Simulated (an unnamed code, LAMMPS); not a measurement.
**What do other settings change for glassy 38BaO-62TiO2 (mol %) (110 atoms)?**

Density of this cell: 4.47 g/cm³. The cell holds 110 atoms: 16 Ba, 26 Ti and 68 O. Cell: a = 11.891 Å, b = 11.891 Å, c = 11.891 Å, α = 90.0°, β = 90.0°, γ = 90.0°. 110 atoms (16 Ba, 26 Ti, 68 O) placed at random at 4.67 g/cm³, melted at 4000 K for 10 ps at fixed volume with the Morse and Coulomb pair potential with partial charges (Pedone, Malavasi, Menziani, Cormack and Segre, J. Phys. Chem. B 110, 11780 (2006)). Quenched from 4000 K to 300 K at 20 K/ps and fixed volume, held 10 ps at zero pressure, then minimised at fixed cell.

Geometry: as built.

Reference run: Kohn-Sham DFT, PBE, PAW (set soft_2), plane waves (unnamed code), cutoff 420 eV, Γ point, gaussian smearing of 0.05 eV.

```
r.m.s. force component                           : 0.7506 eV/Å
pressure                                         : 2.673 GPa
gap (highest filled to lowest empty level) : 2.338 eV
SCF cycles                                       : 12
time                                             : 56 s on 4 threads of Arm Neoverse V1, shared host
```

Variants, in no order:
A. functional r2SCAN (500 eV)
B. functional HSE06
C. accuracy = "high" and hamiltonian.dispersion = "d3bj"

Q: Order the variants from the smallest to the largest r.m.s. change of the forces.

C, A, B.

| variant | Δ force, r.m.s. (meV/Å) | share of r.m.s. force (%) |
| --- | --- | --- |
| C. accuracy = "high" and hamiltonian.dispersion = "d3bj" | 9.42 | 1.26 |
| A. functional r2SCAN (500 eV) | 71.3 | 9.50 |
| B. functional HSE06 | 169 | 22.6 |

[Logs are printed without paths, hosts, clocks, repeated set-up lines and the standing remarks that a program may print on its own settings, such as how far it seeks lower states.]

[Hosts, paths, dates, database ids (printed as entryN), source tags and the programs' standing remarks are cut or masked in the printed files.]
